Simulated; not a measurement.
# The substitutional impurity Na_C in C (Fd-3m) at charge 0, part 2 of 2

Wanted: the geometry of Na_C at charge 0 in C (Fd-3m), and the states that it brings. We take a cell of 128 host atoms with 1 C taken out and 1 Na put in.

Plane-wave PAW DFT, PBEsol; relaxation and single points of a defect supercell.

So far: The starting structure; Geometry, PBEsol.

### Step 3. Single point

Level of this step: plane-wave PAW DFT, PBEsol; single point of a neutral defect supercell on the structure relaxed with PBEsol; PAW set soft_1.

Defect states can disperse in a cell of this size, so the energy is taken again at a 2×2×2 shifted mesh, on the relaxed structure. This run also reports how far each state near the gap is spread, and the spin density at the nuclei.

The sampling is now a 2×2×2 shifted mesh.

File q0_M3.point/input.yaml:

```yaml
crystal:
  checkpoint: "../q0_M3.relax.run"
  host: checkpoint
basis:
  ecutwfc: 420
  xc_grid: 2
hamiltonian:
  xc: pbesol
  pseudopotentials: { kind: paw, paw: { folder: soft_1 }, xc_functional: pbe }
kpoints:
  mp_grid: { grid: [2, 2, 2], shift: [0.5, 0.5, 0.5] }
magnetization:
  spin_polarized: true
  initial_magnetization: 3
  spin_locking: { lock_magnetization: hard }
scf:
  occupations: { method: fermi_dirac, width: 0.01 }
  max_iter: 100
output:
  forces: true
  eigenvalues: true
  charged_corrections:
    epsilon: 5.87
    static_epsilon: 5.87
    defect_position: [0.5, 0.5, 0.5]
  eigenstates: { localisation: true }
  populations: true
  efg: {}
  band_densities: [{ bands: [v1, v1] }, { bands: [c1, c1] }]
  write_density: true
  write_potential: true
  volumetric_format: npy
checkpoint:
  read: "../q0_M3.relax.run"
  write: "../q0_M3.point.run"
  compress: false
  write_wavefunctions: false
  write_every: 100000
```

Started as:

```bash
$ dft run input.yaml --threads 4 --pin off --max-ram 15073MiB --backend cpu --events-out ev --progress --plain --runs-dir out
```

Numbers of over 12 decimals in the logs are rounded to 6 here.

The log of the run:

```text
[...]
crystal.checkpoint: the structure is that of <dir>, a `relax` run, at its step 6: its result, under pbesol at a charge of 0 e; 128 atoms read, 0 with a starting moment; crystal.structure_sha256 for this input is
[...]
Crystal: 128 atoms, lattice volume = 718.100 Å³
Basis set: ecut = 420 eV, 14163 PW (Γ), exchange–correlation on 144×144×144 points (8 copies of the dense FFT grid, shifted against one another)
Bands: 388, of which v1, the nominal top of the filled ones, is band 259 counted from 1 (258 counted from 0)
Symmetry: 1 space group operations
[...]
k-points: 4 of 8 (time reversal used)
[...]
Stability of the state it starts from, as read at its close in the collinear treatment: not read negative (Ritz values of 1 − χ₀K, real part plus size of imaginary part, from 0.93 to 1.4, by its mixing steps under no symmetry); [...]
Starting moments: Σ|m| = 3 μB on 128 of 128 sites; this step starts from the density that it was given
[...]
iter 1 solved again at ethr=5.97e-6 eV; its pass at ethr=3.10e-3 eV (dr2=3.09e-2 eV) is discarded
[...]
SCF iter   6: F=-32789.361619 eV  HF=-32789.361619 eV  |F-HF|=3.64e-10  |Δ(HF+E_count)|=   1.33e-7  Δρ=1.20e-6 (↑1.18e-6 ↓1.20e-6)  dr2=2.36e-8  dr2_m=1.86e-9  M=3.000 μB ∫|m|=3.293 μB  ethr=1.93e-11  ⟨swp⟩=14.6  Hψ=19803  notcnv=0
SCF 1 converged in 6 iterations: F = -32789.361619 eV  dr2 = 2.36e-8
[...]
SCF converged after 6 iterations
[...]
Magnetization: 3.0000 μB (260.0000 up, 257.0000 down)
Absolute magnetization: 3.2979 μB (∫|ρ↑−ρ↓|, with the PAW one-centre terms)
[...]
Per-site moments (μB) at R_I (Å): [(-0.00019128, 0.634376), (0.00108579, 0.634037), (-0.000120111, 0.633942), [... 125 left out ...]
Free energy (F): -32789.361619 eV
[...]
Internal energy: -32789.361619 eV  (E = F + TS)
E sigma→0 (E₀):  -32789.361619 eV
Fermi energy:    15.036579 (↑ 16.362644, ↓ 14.711827) eV
[...]
--- Forces (eV/Å), atoms counted from 1 ---
  atom   1  C      0.03275621     0.03171202     0.03201807
  atom   2  C     -0.03459894    -0.03337068    -0.03519910
  [... 51 atoms left out ...]
  atom  54  C     -0.15053026     0.02412144     0.03706074
  atom  55  C      0.08724898     0.02161999    -0.01951911
  [... 5 atoms left out ...]
  atom  61  C      0.08169279    -0.01827042     0.01645027
  [... 16 atoms left out ...]
  atom  78  C      0.02938356    -0.15210780     0.03282181
  atom  79  C      0.02337824     0.08220936    -0.01622770
  [... 4 atoms left out ...]
  atom  84  C      0.03784476     0.02338203    -0.14969328
  atom  85  Na    -0.00966063     0.02068178    -0.00804686
  atom  86  C     -0.16273201    -0.18345214    -0.16385338
  atom  87  C      0.07290857     0.07263962     0.01783621
  [... 21 atoms left out ...]
  atom 109  C     -0.01607746     0.08220455     0.02256869
  [... 19 atoms left out ...]
  max |Σ_I F_I| component: 9.02e-5 eV/Å
--- PAW observables at the nuclei: V_zz in 10²¹ V/m², potentials from the cell's mean, atoms counted from 1 ---
  [... 106 lines on atoms farther from the defect left out ...]
  atom  54  C  V_zz =    -2.328989   η = 0.0067   by run symmetry: allowed
            electrostatic potential = -420.820056 V   contact ρ = 860.288703 e/Å³   contact ρ_s (e/Å³): all electrons +0.279029, valence +0.745273
  atom  55  C  V_zz =    -0.564707   η = 0.3398   by run symmetry: allowed
[...]
atom  61  C  V_zz =    -0.561373   η = 0.3312   by run symmetry: allowed
[...]
atom  78  C  V_zz =    -2.349670   η = 0.0070   by run symmetry: allowed
[...]
atom  79  C  V_zz =    -0.566660   η = 0.3218   by run symmetry: allowed
[...]
atom  84  C  V_zz =    -2.329909   η = 0.0069   by run symmetry: allowed
[...]
atom  85  Na V_zz =    -0.079281   η = 0.6601   by run symmetry: allowed
[...]
atom  86  C  V_zz =    -2.383262   η = 0.0065   by run symmetry: allowed
[...]
atom  87  C  V_zz =    -0.571302   η = 0.3593   by run symmetry: allowed
[...]
atom 109  C  V_zz =    -0.566113   η = 0.3228   by run symmetry: allowed
[...]
--- Band table (eV; the first three rows and the last of 8) ---
[...]
[... further k-points left out ...]
--- Löwdin populations: 128 sites ---
  site symbol       q [e]    m [muB]
     0      C      3.9873    -0.0004
     1      C      3.9871     0.0018
  [... 51 atoms left out ...]
    53      C      4.1893     0.5792
    54      C      3.9900    -0.0137
  [... 5 atoms left out ...]
    60      C      3.9905    -0.0137
  [... 16 atoms left out ...]
    77      C      4.1919     0.5742
    78      C      3.9897    -0.0135
  [... 4 atoms left out ...]
    83      C      4.1895     0.5789
    84     Na      8.2104     0.0110
    85      C      4.1897     0.5757
    86      C      3.9903    -0.0135
  [... 21 atoms left out ...]
   108      C      3.9897    -0.0135
  [... 19 atoms left out ...]
  spilling = 0.003299 (of n_electrons = 517.000000)
--- Band densities, each state counted as filled ---
  window                                       electrons  max residual (eV)  cut levels
  bands: [v1, v1]                    1.000000 + 1.000000             4.5e-4           2
  bands: [c1, c1]                    1.000000 + 1.000000             4.0e-4           2
```

Run time: 4 min. Hardware: 4 threads of Arm Neoverse V2, shared host; peak memory 5.4 GiB; 15 min of CPU time.

Under PBEsol at a 2×2×2 shifted mesh the largest force component on this structure is 0.18 eV/Å, so it isn't at rest in these settings.

States next to the filling edge at the first k-point, on the run's own zero (eigenstates.tsv). The participation number counts the atoms that a state is spread over, of 128; bands count from 0.

```
spin  band  energy (eV)  occupation  participation  largest share on  share
down   251       12.238        1.00          116.6               C10   0.01
down   252       12.238        1.00          116.6                C4   0.01
down   253       12.683        1.00          115.6                C1   0.01
down   254       13.159        1.00          117.7               C78   0.01
down   255       13.159        1.00          117.7               C44   0.01
down   256       13.732        1.00           14.7               C78   0.12
down   257       15.602        0.00            5.8               C86   0.40
down   258       15.809        0.00            7.4               C78   0.33
down   259       15.815        0.00            7.3               C54   0.26
down   260       18.088        0.00          112.9               C52   0.01
down   261       18.089        0.00          113.1               C77   0.01
  up   254       12.815        1.00           15.2               C78   0.12
  up   255       13.097        1.00          110.5               C78   0.02
  up   256       13.097        1.00          110.4               C84   0.02
  up   257       14.584        1.00            6.1               C86   0.39
  up   258       14.793        1.00            8.3               C78   0.31
  up   259       14.794        1.00            8.3               C84   0.26
  up   260       18.064        0.00          113.9               C52   0.01
  up   261       18.066        0.00          114.2               C77   0.01
  up   262       18.120        0.00          115.6               C43   0.02
  up   263       18.131        0.00          116.5               C93   0.01
  up   264       18.132        0.00          116.6               C94   0.01
```

Under PBEsol at the first k-point of a 2×2×2 shifted mesh, the highest filled state is spin up, spread over 8 of 128 atoms, and the lowest empty one, 0.81 eV above it, is spin down, spread over 6 of 128 atoms.

Valence electrons by atom (Löwdin), nearest atoms first, with the excess over far atoms of the same element, which can also hold differences between inequivalent host sites (the log counts sites from 0):

| atom | distance from the centre (Å) | electrons | excess |
| --- | --- | --- | --- |
| Na85 | 0.02 | 8.210 | - |
| C78 | 1.89 | 4.192 | 0.204 |
| C54 | 1.89 | 4.189 | 0.202 |
| C84 | 1.90 | 4.189 | 0.202 |
| C86 | 1.90 | 4.190 | 0.202 |
| C79 | 2.54 | 3.990 | 0.002 |
| C55 | 2.54 | 3.990 | 0.003 |
| C109 | 2.54 | 3.990 | 0.002 |

The largest moments in the atoms' spheres: C54 0.25, C84 0.25, C86 0.25, C78 0.25, Na85 0.07, C24 0.02 μB.

Isotropic hyperfine couplings from the contact spin densities (Fermi contact term with core polarisation, no dipolar part), the largest:

```
atom  isotope  distance from the centre (Å)  contact spin density (e/Å³)  A (MHz)
 C78      13C                          1.89                        0.285     15.8
 C84      13C                          1.90                        0.279     15.5
 C54      13C                          1.89                        0.279     15.5
 C86      13C                          1.90                        0.264     14.7
 C24      13C                          3.90                        0.212     11.8
C114      13C                          3.91                        0.212     11.8
 C30      13C                          3.90                        0.211     11.7
 C90      13C                          3.91                        0.211     11.7
 C72      13C                          3.90                        0.209     11.6
C102      13C                          3.90                        0.209     11.6
```

Spin density in the ac plane at fractional y = 0.500, through the centre, with atoms of C and Na within 0.45 Å of it.

Ten even steps from '_' (-0.02 e/Å³) to '@' (0.18 e/Å³), each cell a mean:
```
......____________________........__________________....
......______________________......____________________..
__........________________........______________________
____..::....____......____....::..______________________
____..::::::____........__..::::::..____________________
______......______......______......____________________
________________________________________________________
__________....____________________....__________________
____..____..::..::--::..__..::--::......____..__________
..__......__....==@@**::__..::**%%--....__..::..........
......::::..____..**##--..--::--##**..____..::::........
........::::______::--::..**##--::--::______::::........
......__....________......--++==......________....____..
__________________________..........____________________
________________....______..--++++::..____......________
________________......______::##@@**::____......________
____________________....______::++==..______....________
__________________________________..____________________
____________________________..____......____..__________
__________________________..::..__......__..::....______
__________________________....::::..______..::::..______
____________________________....::..________..::....____
__________________________........____________..........
..________________________........________________......
```
Columns run along a (10.1 Å), rows up along c (10.1 Å). Atoms in or near the plane, at fractional coordinates: C at (0.00, 0.00), C at (0.00, 0.25), C at (0.00, 0.50), C at (0.00, 0.75), C at (0.25, 0.00), C at (0.25, 0.25), C at (0.25, 0.50), C at (0.25, 0.75), C at (0.50, 0.00), C at (0.50, 0.25), Na at (0.50, 0.50), C at (0.50, 0.75), C at (0.75, 0.00), C at (0.75, 0.25) and more.

Electrostatic potential energy in the ac plane at fractional y = 0.500, through the centre, with atoms of C and Na within 0.45 Å of it. With pseudopotentials it is smooth inside the atoms' cores, unlike the true potential.

Values in eV, 13 rows by 16 columns, each cell a mean:
```
-25   2  13  -1 -25   2  13  -1 -24   2  13  -1 -25   1  13  -1
  2  -4  11  12   4  -3  11  12   3  -4  10  12   3  -3  11  12
-14  -6   1 -22 -14  -7   2 -20 -16  -7   2 -20 -15  -7   1 -21
-34   1  11 -13 -33   3  12  -9 -33   0  12 -11 -34   0  11 -12
  2   3  12  10   0   8  13  13   8   2  10  12   3   2  12  12
 -6 -12   2 -11  -6   5   8 -15  -4   4   3 -10  -7 -11   1 -10
-38   1   9 -23 -36   5  11 -26 -44   0  11 -19 -38   0   9 -21
 -3   4  13  11  -2   5  14  11  -2   6  14  11  -1   4  13  11
  0 -12   4   1   0 -12   5   3   7   4   9   3   0 -12   5   1
-34   0   6 -27 -34   1   6 -27 -33  -2   3 -26 -33   0   6 -27
-12   4  13   7 -12   4  13   6 -14   2  13   6 -14   2  13   7
  2  -9   8   8   2  -9   8   8   2  -8   8   9   3  -8   8   8
-25  -2   2 -27 -25  -2   2 -27 -25  -4   3 -27 -24  -3   2 -27
```
Columns run along a (10.1 Å; values clipped at the 3rd and 97th percentile), rows up along c (10.1 Å). Atoms in or near the plane, at fractional coordinates: C at (0.00, 0.00), C at (0.00, 0.25), C at (0.00, 0.50), C at (0.00, 0.75), C at (0.25, 0.00), C at (0.25, 0.25), C at (0.25, 0.50), C at (0.25, 0.75), C at (0.50, 0.00), C at (0.50, 0.25), Na at (0.50, 0.50), C at (0.50, 0.75), C at (0.75, 0.00), C at (0.75, 0.25) and more.

Valence density in the ac plane at fractional y = 0.500, through the centre, with atoms of C and Na within 0.45 Å of it. It is the smooth field of the valence electrons, not physical close to the nuclei.

Values in e/Å³, 13 rows by 16 columns, each cell a mean:
```
 2  1  0  1  2  1  0  1  2  1  0  1  2  1  0  1
 1  1  0  0  1  1  0  0  1  1  0  0  1  1  0  0
 1  1  1  1  1  1  1  1  1  1  1  1  1  1  1  1
 2  1  0  1  2  1  0  1  2  1  0  1  2  1  0  1
 1  1  0  0  1  1  0  0  1  1  0  0  1  1  0  0
 1  1  1  1  1  1  0  3  2  1  1  1  1  1  1  1
 2  1  1  1  2  1  0  7 12  1  0  1  2  1  1  1
 1  1  0  0  1  1  0  0  1  0  0  0  1  1  0  0
 1  1  1  1  1  1  1  1  1  1  1  1  1  1  1  1
 2  1  1  1  2  1  1  1  2  1  1  2  2  1  1  1
 1  1  0  1  1  1  0  1  1  1  0  1  1  1  0  1
 1  1  1  1  1  1  1  1  1  1  1  0  1  1  1  1
 2  1  1  2  2  1  1  2  2  1  1  2  2  1  1  2
```
Columns run along a (10.1 Å), rows up along c (10.1 Å). Atoms in or near the plane, at fractional coordinates: C at (0.00, 0.00), C at (0.00, 0.25), C at (0.00, 0.50), C at (0.00, 0.75), C at (0.25, 0.00), C at (0.25, 0.25), C at (0.25, 0.50), C at (0.25, 0.75), C at (0.50, 0.00), C at (0.50, 0.25), Na at (0.50, 0.50), C at (0.50, 0.75), C at (0.75, 0.00), C at (0.75, 0.25) and more.

### Step 4. Results

* charge: 0
* total moment: 3.00 μB, locked in the input
* energy gained in the first finished relaxation of this state as set up: 18.44 eV, from the randomly displaced start
* largest displacement from the ideal sites: 0.37 Å
* neighbours of Na85: C 1.89, C 1.89, C 1.89, C 1.90, C 2.53, C 2.53, C 2.53, C 2.53, C 2.54, C 2.54, C 2.54, C 2.55, C 2.55, C 2.55 Å
* move of Na85 off its site: 0.02 Å
* highest filled state at the first k-point: spin up, spread over 8 of 128 atoms
* lowest empty state at the first k-point: 0.81 eV above it, spin down, spread over 6 of 128 atoms

In words: At charge 0 the cell relaxes by 18.44 eV from its start (a figure that depends in part on that start) in its first finished relaxation; after the last one (PBEsol) atoms stand up to 0.37 Å from the ideal sites; at the first k-point the highest filled state is spread over 8 of 128 atoms and the lowest empty one lies 0.81 eV above it. place-levels (PBEsol) holds charge 0 at 3 μB (lowest) and 1 μB (0.08 eV over the lowest), and puts (+1/0) at 0.81 eV and (0/−1) at 2.30 eV above the valence top, with a gap of 4.02 eV. The energy fell by 18.439 eV from the randomly displaced start; against the sites as typed, C86 ends farthest off, by 0.37 Å, once the mean shift is taken out. Limits: PBEsol makes the gap too small and tends to spread out bound carriers; force components of up to 0.18 eV/Å remain in a run at the final settings.

[Logs are printed without paths, hosts, clocks, repeated set-up lines and the standing remarks that a program may print on its own settings, such as how far it seeks lower states.]

[Hosts, paths, dates, database ids (printed as entryN), source tags and the programs' standing remarks are cut or masked in the printed files.]

[A defect's name tells the site on which it was built; relaxed atoms can leave that site.]

[For some hosts the program warned that the k-mesh of the response run may be too coarse for force constants and the static dielectric constant; such warnings are not shown here.]
